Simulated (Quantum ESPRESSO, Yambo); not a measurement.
Four G0W0 runs on FeS2 (Marcasite).

The structure is orthorhombic, space group Pnnm (No. 58). Conventional cell: a = 4.445 Å, b = 5.425 Å, c = 3.386 Å, α = 90.00°, β = 90.00°, γ = 90.00°. Fe has 6 S at 2.23 to 2.24 Å nearest. S has 3 Fe at 2.23 to 2.24 Å and 1 S at 2.29 Å nearest. Farther neighbours and most contacts between anions are not listed.

```xyz
6
Lattice="4.4446 0.0000 0.0000 0.0000 5.4246 0.0000 0.0000 0.0000 3.3864" Properties=species:S:1:pos:R:3 pbc="T T T"
Fe    0.0000    0.0000    0.0000
Fe    2.2223    2.7123    1.6932
S     0.9191    2.0334    0.0000
S     3.5255    3.3912    0.0000
S     3.1414    0.6789    1.6932
S     1.3032    4.7457    1.6932
```

Geometry: measured (diffraction); atoms relaxed with PBE. The runs that relaxed it are not among those shown.

Program: Yambo 5.3.0; PBE start, 4×2×4 mesh, Godby-Needs plasmon pole.

```csv
bands,screening cutoff (eV),gap on the mesh (eV)
114,122.5,0.407
368,122.5,0.340
114,204.1,0.299
```

Question: If the two steps added up, what gap would 368 bands at 204.1 eV give? Do they add up?

From the first row, the second adds −0.067 eV and the third −0.108 eV, so the sum predicts 0.407 −0.067 −0.108 = 0.232 eV. The run gave 0.204 eV, −0.028 eV from that. They don't add up: at the higher cutoff the same bands are worth −0.095 eV. High empty states act through short-wavelength screening, so a band sum at a low cutoff levels off early.

Limits: not at the basis limit; no spin polarisation; d states lean on the start; coarse k mesh.

Wall times in the study that this comes from, which may hold more runs than are used here (PBE, FeS2, 6 atoms, cutoff 82 Ry), on shared hosts:

| program | run | k-mesh | bands | hardware | wall time |
| --- | --- | --- | --- | --- | --- |
| Quantum ESPRESSO's pw.x | SCF | 6×4×6 | – | 4 MPI ranks of Arm Neoverse V1 | 76 s |
| Quantum ESPRESSO's pw.x | states at fixed density | 4×2×4 | 368 | 4 MPI ranks of Arm Neoverse V1 | 3.2 min |

Each time is that of one step. Some steps read the files of earlier runs, which need not all be listed here.

[Paths, hosts, dates, memory and timing lines, banners, echoed tables and standing remarks are left out of the program output.]

[Logs are printed without paths, hosts, clocks, repeated set-up lines and the standing remarks that a program may print on its own settings, such as how far it seeks lower states.]

[Runs of the session that timed out or met a known fault of the program may be left out.]

[Hosts, paths, dates, database ids (printed as entryN), source tags and the programs' standing remarks are cut or masked in the printed files.]

[This study's Quantum ESPRESSO runs used version 7.5.]
